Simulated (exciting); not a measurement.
Two BSE runs for the Ca K edge of CaClF (Rorisite), space group P4/nmm. Run A: exciting, all-electron LAPW+lo, LDA, exchange and screened direct term (singlet BSE), 4×4×2 shifted k points, 46 conduction bands, |G+q| up to 3 bohr⁻¹, full RPA screening with nempty = 76, Lorentzian half width 0.45 eV. Run B differs in one setting: k mesh, kernel cutoff, basis, band set, screening or width.

Energy from the Kohn–Sham onset, core level to the lowest empty state found on the meshes used; one zero for both, scaled to A's maximum:

| E (eV) | A | B |
| --- | --- | --- |
| -4.5 | 0.01 | 0.00 |
| -4.0 | 0.02 | 0.00 |
| -3.5 | 0.02 | 0.00 |
| -3.0 | 0.02 | 0.01 |
| -2.5 | 0.03 | 0.01 |
| -2.0 | 0.04 | 0.01 |
| -1.5 | 0.06 | 0.02 |
| -1.0 | 0.11 | 0.04 |
| -0.5 | 0.21 | 0.34 |
| 0.0 | 0.31 | 0.31 |
| 0.5 | 0.38 | 0.37 |
| 1.0 | 0.38 | 0.40 |
| 1.5 | 0.36 | 0.33 |
| 2.0 | 0.41 | 0.34 |
| 2.5 | 0.53 | 0.38 |
| 3.0 | 0.81 | 1.12 |
| 3.5 | 0.99 | 1.35 |
| 4.0 | 0.91 | 1.29 |
| 4.5 | 0.63 | 0.40 |
| 5.0 | 0.60 | 0.55 |
| 5.5 | 0.61 | 0.78 |
| 6.0 | 0.47 | 0.49 |
| 6.5 | 0.31 | 0.19 |
| 7.0 | 0.27 | 0.21 |
| 7.5 | 0.26 | 0.19 |
| 8.0 | 0.28 | 0.21 |
| 8.5 | 0.34 | 0.27 |
| 9.0 | 0.46 | 0.54 |
| 9.5 | 0.49 | 0.67 |
| 10.0 | 0.40 | 0.40 |
| 10.5 | 0.36 | 0.39 |
| 11.0 | 0.31 | 0.32 |
| 11.5 | 0.28 | 0.22 |
| 12.0 | 0.30 | 0.34 |
| 12.5 | 0.32 | 0.30 |
| 13.0 | 0.33 | 0.46 |
| 13.5 | 0.29 | 0.26 |
| 14.0 | 0.26 | 0.21 |
| 14.5 | 0.26 | 0.20 |
| 15.0 | 0.28 | 0.33 |
| 15.5 | 0.26 | 0.24 |
| 16.0 | 0.25 | 0.21 |
| 16.5 | 0.30 | 0.33 |
| 17.0 | 0.31 | 0.27 |
| 17.5 | 0.31 | 0.36 |
| 18.0 | 0.28 | 0.30 |
| 18.5 | 0.22 | 0.22 |
| 19.0 | 0.20 | 0.21 |

Question: Which is the likeliest?

The half width (eV) from 0.45 to 0.11. Against run A the r.m.s. difference is 26 %. The highest maximum lies at 3.5 eV (1.37), against 3.6 eV (1.00). Only the width of each line changes; the area stays. A table step wider than the lines misses their tops. Other settings could leave a like mark; this is the change that was made.

Wall times in the study that this comes from, which may hold more runs than are used here (exciting, LDA, LAPW, CaClF, 6 atoms), on shared hosts:

| run | k-mesh | empty bands | hardware | runs | wall time |
| --- | --- | --- | --- | --- | --- |
| SCF | 4×4×3 | – | 2 MPI ranks of Arm Neoverse V1 | 2 | 80 to 96 s each |
| core-level BSE | 4×4×2 | 46 | 2 MPI ranks of Arm Neoverse V1 | 1 | 35 min |
| core-level BSE, from stored matrix elements | 4×4×2 | 46 | 2 threads of Arm Neoverse V1 | 1 | 27 s |

Each time is that of one step. Some steps read the files of earlier runs, which need not all be listed here.

[Hosts, paths, dates, database ids (printed as entryN), source tags and the programs' standing remarks are cut or masked in the printed files.]
